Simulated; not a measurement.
# YAl3 with a Al vacancy: spectral function in the small cell's zone, part 2 of 2

Wanted: the spectral function A(k,E) of YAl3 with a Al vacancy along the parent's path.

DFT, r2SCAN, plane-wave PAW, default files, scalar-relativistic.

So far. Step 2 (The host crystal): At the Fermi level the DOS is 1.19 states/eV a cell, and on the broadened curves Al 3p holds 47 % of the total there.

## Step 4: Effective bands

The supercell folds the bands of 8 small cells together. Projecting each state on the small cell's wave vectors undoes that and gives the initial-state part of what angle-resolved photoemission maps, without matrix elements.

input.yaml

```yaml
crystal:
  lattice:
    - [8.48006112, 0.0, 0.0]
    - [0.0, 8.48006112, 0.0]
    - [0.0, 0.0, 8.48006112]
  atoms:
    - { symbol: "Y", position: [0.0, 0.0, 0.0] }
    - { symbol: "Y", position: [0.0, 0.0, 0.5] }
    - { symbol: "Y", position: [0.0, 0.5, 0.0] }
    - { symbol: "Y", position: [0.0, 0.5, 0.5] }
    - { symbol: "Y", position: [0.5, 0.0, 0.0] }
    - { symbol: "Y", position: [0.5, 0.0, 0.5] }
    - { symbol: "Y", position: [0.5, 0.5, 0.0] }
    - { symbol: "Y", position: [0.5, 0.5, 0.5] }
    - { symbol: Al, position: [0.25, 0.0, 0.25] }
    - { symbol: Al, position: [0.25, 0.0, 0.75] }
    - { symbol: Al, position: [0.25, 0.5, 0.25] }
    - { symbol: Al, position: [0.25, 0.5, 0.75] }
    - { symbol: Al, position: [0.75, 0.0, 0.25] }
    - { symbol: Al, position: [0.75, 0.0, 0.75] }
    - { symbol: Al, position: [0.75, 0.5, 0.25] }
    - { symbol: Al, position: [0.75, 0.5, 0.75] }
    - { symbol: Al, position: [0.25, 0.25, 0.0] }
    - { symbol: Al, position: [0.25, 0.25, 0.5] }
    - { symbol: Al, position: [0.25, 0.75, 0.0] }
    - { symbol: Al, position: [0.25, 0.75, 0.5] }
    - { symbol: Al, position: [0.75, 0.25, 0.5] }
    - { symbol: Al, position: [0.75, 0.75, 0.0] }
    - { symbol: Al, position: [0.75, 0.75, 0.5] }
    - { symbol: Al, position: [0.0, 0.25, 0.25] }
    - { symbol: Al, position: [0.0, 0.25, 0.75] }
    - { symbol: Al, position: [0.0, 0.75, 0.25] }
    - { symbol: Al, position: [0.0, 0.75, 0.75] }
    - { symbol: Al, position: [0.5, 0.25, 0.25] }
    - { symbol: Al, position: [0.5, 0.25, 0.75] }
    - { symbol: Al, position: [0.5, 0.75, 0.25] }
    - { symbol: Al, position: [0.5, 0.75, 0.75] }
kpoints:
  mp_grid: { grid: [4, 4, 4] }
scf:
  occupations: { method: fermi_dirac, width: 0.05 }
  n_extra_bands: 31
hamiltonian:
  xc: r2scan
  pseudopotentials: { kind: paw }
output:
  forces: true
  stress: true
  dos:
    projected:
      site_lists:
        "Y": [0, 1, 2, 3, 4, 5, 6, 7]
        Al: [8, 9, 10, 11, 12, 13, 14, 15, 16, 17, 18, 19, 20, 21, 22, 23, 24, 25, 26, 27, 28, 29, 30]
    de: 0.05
    e_range: [-30, 12]
    method: { smearing: { sigma: 0.1, scheme: gaussian } }
  eigenstates:
    kpoints:
      - [0.0, 0.0, 0.0]
      - [0.0, 0.16666667, 0.0]
      - [0.0, 0.33333333, 0.0]
      - [0.0, 0.5, 0.0]
      - [0.0, -0.33333333, 0.0]
      - [0.0, -0.16666667, 0.0]
      # [... 31 more points ...]
      - [0.0, 0.0, 0.33333333]
      - [0.0, 0.0, 0.16666667]
    e_range: [-9.0, 4.0]
    unfold: { supercell_matrix: [[2, 0, 0], [0, 2, 0], [0, 0, 2]] }
```

Started as:

```bash
> dft run input.yaml --threads 4 --pin off --max-ram 10240MiB --backend cpu --events-out ev --progress --plain --runs-dir out
```

Elapsed: 2.1 min, on 4 threads of Arm Neoverse V2, shared host; peak memory 4.1 GiB.

Numbers from this step:

* pressure: 0.4343 GPa
* share of occupied states in no projected shell: 0.0056 of the occupied states in the window
* DOS at the Fermi level: 11.03 states/eV/cell

A(k,E), total over k along the path and E. Zero: Fermi level.

Ten even steps from '0' (0.0 eV⁻¹) to '9' (4.0 eV⁻¹), each cell a mean:
```
120033233612211251200214301211
545432222311454330022003332001
985342333210595220010003530001
015975322122213420000001330002
001214000117000000000010400001
002000200151000102000010000000
011000266411103510000001000035
331110121211344241000112000052
665553200144562034100111420520
323554000011232003754376555300
212002200000122100266631145200
220001200201333210101201001200
110000122002212423222011001230
020000112014000361122110022014
001000120240000015544200035210
000000048510000000266300037668
001100120000000000200220000100
000100211000000000100122000122
000133122000000001000122410011
000033200200000001000003310000
000210000010000020000000110000
001100000010000110000000000000
```
Columns: k along the path (Å⁻¹) from 0 to 5.60 (not evenly spaced); rows upwards: E (eV) from -8.7 to 3.13.

Peaks of A(k,E) at the labelled points: for each region the eleven nearest the zero at most, each over 6 % of that point's highest, less those above the energy where the solved bands run out; weight and spread sum the levels within three half widths or 0.3 eV, so near peaks share levels. Peaks of the spectral function:

```csv
point,weight on,E (eV),A (1/eV),weight near the peak,rms spread of levels (eV)
Γ,total,-3.5,2.788,0.43,0
Γ,total,-2.78,6.312,0.986,0
Γ,total,-2.14,3.692,0.59,0.027
Γ,total,-1.7,4.646,1.436,0.077
Γ,total,-1.56,5.049,1.436,0.077
Γ,total,-1.18,5.619,1.353,0.07
Γ,total,-1.04,4.181,1.353,0.07
Γ,total,1.56,1.351,0.274,0.15
Γ,total,2.06,15.97,3.515,0.058
Γ,total,2.64,1.974,0.328,0.03
X,total,-1.74,7.462,2.263,0.094
X,total,-1.56,4.916,2.263,0.094
X,total,-1.18,2.223,0.482,0.068
X,total,-1.04,1.454,0.482,0.068
X,total,-0.06,0.607,0.085,0
X,total,0.48,3.228,0.499,0
X,total,1.26,4.444,2.244,0.113
X,total,1.38,5.294,2.244,0.113
X,total,1.42,5.221,2.244,0.113
X,total,1.56,5.458,2.564,0.166
X,total,1.8,2.749,1.665,0.186
M,total,-6.4,3.855,0.606,0.005
M,total,-5.16,12.29,1.947,0.007
M,total,-4.14,6.285,1.026,0.025
M,total,-0.48,12.57,1.973,0
M,total,1.26,1.916,0.975,0.084
M,total,1.46,4.62,0.975,0.084
M,total,1.8,2.148,0.621,0.129
M,total,1.98,1.327,0.625,0.127
M,total,2.1,1.239,0.625,0.127
M,total,2.64,3.029,0.551,0.03
R,total,-5.12,4.755,2.617,0.101
R,total,-4.92,12.14,2.483,0.084
R,total,-4.06,6.229,0.995,0.013
R,total,-3.5,1.324,0.192,0
R,total,-2.36,8.026,2.828,0.064
R,total,-2.24,11.99,2.828,0.064
R,total,1.98,2.36,0.933,0.1
R,total,2.2,3.745,0.932,0.1
```

The DOS has structure finer than the step of the table below, so its rows give means over 1 eV, whole bins alone (the curve runs from -24.6 to 2.88 eV). Peaks (eV: height): total -22.7: 203, -1.6: 26.2; Al 3p -4.7: 5.96, -1.6: 16.4, 0.9: 6.67, 1.5: 8.17; Y 4d -1.6: 8.31, -0.5: 5.36, 0.9: 4.56, 2.2: 6.88; Al 3s -5.6: 3.94, -4.7: 6.63, -3.9: 4.33, 2.0: 3.49; Y 5s -9.4: 0.734, -8.9: 0.943, -8.2: 0.830, -5.6: 0.672.

* holds the states left over by the projection beside any projected weight of its own. The DOS by E, zero at the Fermi level; means over each step; values in states/eV/cell:

```csv
E (eV),total,Al 3p,Y 4d,Al 3s,Y 5s,Y 5p*,Y 4p
-24,0,0,0,0,0,0,0
-23,47.8,1.32,0.0280,0.229,0.0201,0,46.2
-22,0.189,0.00349,7.1e-5,2.8e-4,4.8e-5,0,0.185
-21,0,0,0,0,0,0,0
-20,0,0,0,0,0,0,0
-19,0,0,0,0,0,0,0
-18,0,0,0,0,0,0,0
-17,0,0,0,0,0,0,0
-16,0,0,0,0,0,0,0
-15,0,0,0,0,0,0,0
-14,0,0,0,0,0,0,0
-13,0,0,0,0,0,0,0
-12,0,0,0,0,0,0,0
-11,0,0,0,0,0,0,0
-10,0.222,0.0180,4.9e-4,0.124,0.0788,0.00104,0
-9,2.86,0.711,0.0326,1.40,0.676,0.0394,0
-8,5.44,2.17,0.229,2.36,0.542,0.141,0
-7,6.54,2.97,0.769,2.36,0.295,0.150,0
-6,7.49,3.43,0.932,2.49,0.454,0.174,0
-5,11.1,4.13,2.06,4.38,0.245,0.295,0
-4,8.36,3.50,1.94,2.60,0.154,0.173,0
-3,11.5,6.57,2.54,1.81,0.315,0.237,0
-2,19.7,12.5,5.45,1.10,0.170,0.461,0
-1,14.4,7.79,5.54,0.711,0.0891,0.294,0
0,9.85,4.63,4.00,0.820,0.102,0.303,0
1,12.6,5.65,4.06,1.99,0.218,0.734,0
2,15.6,6.09,5.47,2.33,0.425,1.32,0
```

Sums over each group's atoms; a table of it gives point samples, which can step over narrow peaks. The DOS of the group by E, zero at the Fermi level; values in states/eV:

```csv
E (eV),Al: Al 3p,Y: Y 4d,Al: Al 3s,Y: Y 5s,Y: Y 4p
-24,0,0,0,0,0
-23,0.565,0.0104,0.134,0.00738,18.3
-22,0,0,0,0,0
-21,0,0,0,0,0
-20,0,0,0,0,0
-19,0,0,0,0,0
-18,0,0,0,0,0
-17,0,0,0,0,0
-16,0,0,0,0,0
-15,0,0,0,0,0
-14,0,0,0,0,0
-13,0,0,0,0,0
-12,0,0,0,0,0
-11,0,0,0,0,0
-10,0,0,5.3e-4,3.7e-4,0
-9,0.864,0.0305,1.68,0.809,0
-8,2.28,0.250,2.40,0.602,0
-7,3.58,0.995,2.72,0.353,0
-6,3.58,1.01,2.53,0.456,0
-5,4.24,2.22,5.20,0.212,0
-4,4.86,2.85,3.83,0.217,0
-3,6.52,2.38,1.74,0.349,0
-2,11.9,4.97,1.14,0.132,0
-1,6.46,4.77,0.586,0.0945,0
0,5.10,4.40,0.694,0.120,0
1,4.99,3.86,2.07,0.205,0
2,6.77,5.56,3.03,0.382,0
```

Simulated valence spectra by photon energy, shown to 13 eV, since a deeper line would dwarf them at some energies; the 100 % can be that line's tail at the edge; this run's widths, added to any smearing of the DOS itself: Gaussian 0.35 eV, Lorentzian 0.05 eV. The intensity by binding energy, zero at the Fermi level; values in % of the maximum within 13 eV:

```csv
binding energy (eV),21.2 eV,100 eV,1486.7 eV,5414.7 eV,9251.7 eV
-1.0,0.423,0.407,0.510,0.346,0.296
-0.5,1.09,0.929,1.19,0.716,0.590
0.0,27.0,20.5,27.3,14.9,11.8
0.5,63.4,47.3,63.2,33.3,25.6
1.0,64.9,52.6,63.9,32.1,24.2
1.5,97.9,91.6,96.9,46.8,34.3
2.0,68.9,88.6,77.5,44.5,36.3
2.5,40.8,70.5,56.7,42.4,39.7
3.0,34.2,58.3,54.1,47.0,46.1
3.5,28.4,45.6,48.8,45.2,44.2
4.0,32.8,55.4,64.7,64.4,63.6
4.5,29.9,57.7,66.7,69.6,69.0
5.0,32.7,72.5,84.5,93.8,94.7
5.5,19.1,55.4,57.1,68.0,71.4
6.0,14.5,44.4,44.2,53.3,56.7
6.5,12.8,36.1,36.7,43.8,46.4
7.0,12.9,41.1,40.8,48.8,51.2
7.5,9.03,43.4,42.0,53.9,56.9
8.0,5.68,37.5,37.5,53.9,59.9
8.5,2.98,25.5,27.1,42.1,48.2
9.0,2.00,20.3,23.8,39.7,46.8
9.5,0.941,9.81,13.1,22.9,27.5
10.0,0.116,0.717,1.04,1.67,1.93
10.5,0.0635,0.241,0.411,0.576,0.602
11.0,0.0501,0.167,0.338,0.461,0.463
11.5,-,0.130,0.310,0.419,0.410
12.0,-,0.107,0.301,0.407,0.391
12.5,-,0.0912,0.303,0.410,0.389
```

Maxima picked by a test of local sharpness, so broad peaks and shoulders can be missing; peaks within 0.45 eV of a curve's cut are left out. Valence peaks, by row, the first 40 of 46 rows:

```csv
photon energy (eV),binding energy (eV),height (% of the maximum within 13 eV),main shell,its share (%)
21.2,6.9,13.36,Y 4d,82.21
21.2,4.75,38.84,Y 4d,87.21
21.2,3.95,33.55,Y 4d,90.43
21.2,1.6,100,Y 4d,97.6
21.2,0.65,64.53,Y 4d,97.83
100,22.75,346.5,Y 4p,93.95
100,7.45,44.35,Al 3s,57.35
100,7,41.29,Al 3s,52.31
100,5.6,56.85,Al 3s,52.05
100,4.8,77.95,Al 3s,60.64
100,4,55.97,Al 3s,51.53
100,1.7,100,Al 3p,82.69
1487,22.75,6049,Y 4p,99.85
1487,8.85,26.02,Al 3s,74.81
1487,7.4,42.91,Al 3s,75.45
1487,6.95,41.11,Al 3s,66.77
1487,4.8,92.78,Al 3s,65.38
1487,3.95,65.65,Al 3s,56.27
1487,3.25,54.32,Y 4d,43.9
1487,2.75,57.28,Y 4d,47.96
1487,1.6,100,Y 4d,75.21
1487,0.6,64.19,Y 4d,75.75
5415,22.75,8553,Y 4p,99.89
5415,8.85,42.69,Al 3s,63.61
5415,8.05,54.02,Al 3s,73.53
5415,7.45,54.45,Al 3s,83.63
5415,6.95,49.11,Al 3s,77.97
5415,5.6,68.95,Al 3s,76.82
5415,4.85,100,Al 3s,84.86
5415,4,65.17,Al 3s,79.24
5415,3.3,48.51,Al 3s,66.6
5415,2.85,47.92,Al 3s,61.97
5415,1.7,49.46,Y 4d,50.79
5415,0.55,33.62,Y 4d,49.77
9252,22.75,7768,Y 4p,99.87
9252,8.85,50.11,Al 3s,56.18
9252,8.1,60.54,Al 3s,67.47
9252,7.45,57.3,Al 3s,82.39
9252,6.95,51.63,Al 3s,76.89
9252,5.6,72.85,Al 3s,75.37
```

The intensity has structure finer than the step of the table below, so its rows give means over 1 eV, whole bins alone (the curve runs from -24.6 to 1.38 eV). Peaks (eV: height): Y L-beta2 -1.5: 100.0; Al K-beta -22.7: 13.9, -1.7: 99.9; Al K-beta, E along x -22.7: 13.6, -1.7: 98.2; Al K-beta, E along y -22.7: 13.6, -1.7: 98.2; Al K-beta, E along z -22.7: 14.4, -1.7: 103.

Shapes are the site's partial DOS without matrix elements, which overweights lines from ligand s bands. Intensity against emission energy less the core level's binding energy, zero at the Fermi level; means over each step; values in % of the unpolarised maximum:

```csv
emission energy less the core level's binding energy (eV),Y L-beta2,Al K-beta,"Al K-beta, E along x","Al K-beta, E along y","Al K-beta, E along z","Al L2,3"
-24,0.368,0.681,0.670,0.670,0.702,0.00290
-23,0.550,7.82,7.68,7.68,8.10,3.95
-22,0.497,2.16,2.12,2.12,2.24,0.0644
-21,0.432,0.357,0.352,0.352,0.367,0.00183
-20,0.452,0.206,0.204,0.204,0.210,0.00144
-19,0.500,0.173,0.172,0.172,0.174,0.00145
-18,0.565,0.170,0.169,0.169,0.170,0.00162
-17,0.648,0.182,0.182,0.182,0.182,0.00188
-16,0.755,0.205,0.206,0.206,0.204,0.00227
-15,0.892,0.241,0.242,0.242,0.240,0.00282
-14,1.08,0.294,0.295,0.295,0.291,0.00367
-13,1.33,0.374,0.376,0.376,0.370,0.00503
-12,1.69,0.505,0.508,0.508,0.499,0.00753
-11,2.26,0.762,0.767,0.767,0.749,0.0136
-10,3.31,1.71,1.73,1.73,1.67,2.42
-9,5.62,7.48,7.57,7.57,7.30,24.4
-8,10.8,18.2,18.2,18.2,18.1,41.4
-7,18.7,24.3,24.7,24.7,23.5,41.0
-6,27.5,28.8,29.4,29.4,27.5,43.5
-5,40.6,34.7,36.0,36.0,32.0,76.2
-4,50.3,34.8,35.1,35.1,34.3,46.3
-3,64.2,55.9,56.3,56.3,55.0,31.5
-2,90.5,91.1,90.8,90.8,91.7,19.5
-1,90.8,65.0,61.9,61.9,70.7,12.4
0,52.7,25.2,22.8,22.8,27.2,6.27
```

Sums over each group's atoms; left-over states aren't shared out by site. Site centres, by row:

```csv
group,element,shell,occupied states,centre of occupied part (eV),centre up to the window's top (eV)
Y,Y,5s,3.08,-6.393,-3.872
Y,Y,4p,46.38,-22.76,-22.76
Y,Y,4d,21.71,-2.567,-0.8502
Al,Al,3s,19.93,-5.514,-3.911
Al,Al,3p,47.78,-3.822,-2.471
```

The spectra weight each projected shell by its atomic cross section (Dirac–Hartree–Slater) and angular factor, for linear light with the analyser at 0° from the polarisation. Broadening, on top of any smearing of the DOS itself: a Gaussian of 0.35 eV and a Lorentzian of 0.05 eV plus 0 times the binding energy (full widths), Fermi edge at 300 K. Curves are cut 10 eV under the photon energy, above any shell that the free atom's threshold puts out of reach, or at the lower edge of the window: 11.2 eV at 21.2 eV, 24.6 eV at 100 eV, 24.6 eV at 1486.7 eV, 24.6 eV at 5414.7 eV and 24.6 eV at 9251.7 eV. A star in tables and legends marks shells that hold the states left over by the projection (0.6 % of the filled ones), a stand-in for orbitals that the files don't project on. Dipole terms alone, which is rough above 3 keV; no background, satellites or final-state effects.

Share of each shell in the spectrum's area (%), by photon energy:

```csv
shell,21.2 eV,100 eV,1486.7 eV,5414.7 eV,9251.7 eV
Al 3s,5.6,28.1,6.9,7.2,8.1
Al 3p,1.5,43.4,1.2,0.3,0.2
Y 5s,0.2,1.1,0.6,1.3,2.1
Y 4p,0.0,23.8,84.8,89.4,88.5
Y 4d,92.3,3.5,6.3,1.6,0.9
```

Cross sections used, in Mb an electron:

```csv
shell,21.2 eV,100 eV,1486.7 eV,5414.7 eV,9251.7 eV
Al 3s,0.15,0.053,3.5e-4,1.3e-5,2.9e-6
Al 3p,0.070,0.040,4.0e-5,4.4e-7,5.9e-8
Y 5s,0.034,0.014,2.0e-4,1.6e-5,4.8e-6
Y 4p,-,0.062,0.0021,8.9e-5,1.9e-5
Y 4d,4.2,0.028,4.0e-4,4.7e-6,5.8e-7
```

States with weight above 0.08 nearest the zero at Γ of the zone, within the window kept, -9.0 to 3.2 eV (levels that the program groups as degenerate share a row):

```csv
E (eV),"weight, total"
-1.73,0.33
-1.69,0.41
-1.56,0.69
-1.18,0.80
-1.04,0.56
-0.05,0.10
1.56,0.17
1.99,0.66
2.05,1.82
2.09,0.69
```

States with weight above 0.08 nearest the zero at X of the zone, within the window kept, -9.0 to 3.2 eV (levels that the program groups as degenerate share a row):

```csv
E (eV),"weight, total"
-1.56,0.65
-1.18,0.30
-1.04,0.18
-0.05,0.09
0.48,0.50
1.26,0.32
1.26,0.23
1.37,0.50
1.44,0.48
1.56,0.71
```

States with weight above 0.08 nearest the zero at M of the zone, within the window kept, -9.0 to 3.2 eV (levels that the program groups as degenerate share a row):

```csv
E (eV),"weight, total"
-4.15,1.00
-0.48,1.97
1.26,0.25
1.45,0.71
1.81,0.30
1.97,0.15
2.09,0.15
2.63,0.24
2.64,0.19
2.71,0.12
```

States with weight above 0.08 nearest the zero at R of the zone, within the window kept, -9.0 to 3.2 eV (levels that the program groups as degenerate share a row):

```csv
E (eV),"weight, total"
-5.12,0.61
-4.92,1.86
-4.06,0.96
-3.50,0.19
-2.37,1.00
-2.24,1.74
-2.14,0.09
-1.18,0.09
1.99,0.33
2.19,0.57
```

The largest force component on a free atom is 0.037 eV/Å, a little over the usual target of 0.03 eV/Å. At the Fermi level the DOS is 11.03 states/eV a cell, and on the broadened curves Al 3p holds 48 % of the total there.

## Step 5: Summary of results

```yaml
least_gap_of_the_main_run_on_its_meshes_and_path: under 0.05 eV or none
weight_of_the_stored_levels_near_the_edges_6_ev_each_way_at_most_held_by_levels_of_under_half_a_state: 40 %, in 22.1 levels a point
strongest_listed_peak_within_13_ev_of_the_zero_at_1486p7_ev: 1.6 eV binding, mostly Y 4d
strongest_listed_peak_within_13_ev_of_the_zero_at_21p2_ev: 1.6 eV binding, mostly Y 4d
y_4d_centre_of_the_filled_part: -2.57 eV (2.7 states an atom)
```

**Reading.** In YAl3 with a Al vacancy, 34 % of the unfolded weight of the stored levels near the edges (6 eV each way at most) lies in levels of weight 0.8 or more, which follow one band of the small cell, and 40 % in levels under 0.5 (counting the strongest levels, 40 or so a point); close or degenerate levels can share a band's weight without a visible splitting, and the cell has no clear gap on its mesh. At 21.2 eV the valence spectrum has its highest listed peaks within 10.8 eV at 0.7 eV (Y 4d), 1.6 eV (Y 4d), 4.0 eV (Y 4d) and 4.8 eV (Y 4d). At 1486.7 eV the valence spectrum has its highest listed peaks within 13 eV at 0.6 eV (Y 4d), 1.6 eV (Y 4d), 2.8 eV (mixed, Y 4d leading), 4.0 eV (Al 3s) and 4.8 eV (Al 3s), and the deeper Y 4p line at 22.8 eV is higher still (without the spin–orbit splitting that a measurement shows). The shell named is the one with most of the intensity, cross sections included, not always the one with most states there. The structure comes from a computed Materials Project entry, not from a measurement. Point labels of the unfolded spectra are those of the small cell's ideal zone; band tables of other cells use their own zones, and a strained cell shifts the points a little. One cell of 31 atoms and one direction of each star were sampled; over many such cells the split levels would merge into broadened bands.

[Logs are printed without paths, hosts, clocks, repeated set-up lines and the standing remarks that a program may print on its own settings, such as how far it seeks lower states.]

[Hosts, paths, dates, database ids (printed as entryN), source tags and the programs' standing remarks are cut or masked in the printed files.]

[Maps of the electrostatic potential energy from the program leave out the sawtooth potential of an applied field or a dipole correction, so their vacuum need not be flat; work functions include it.]
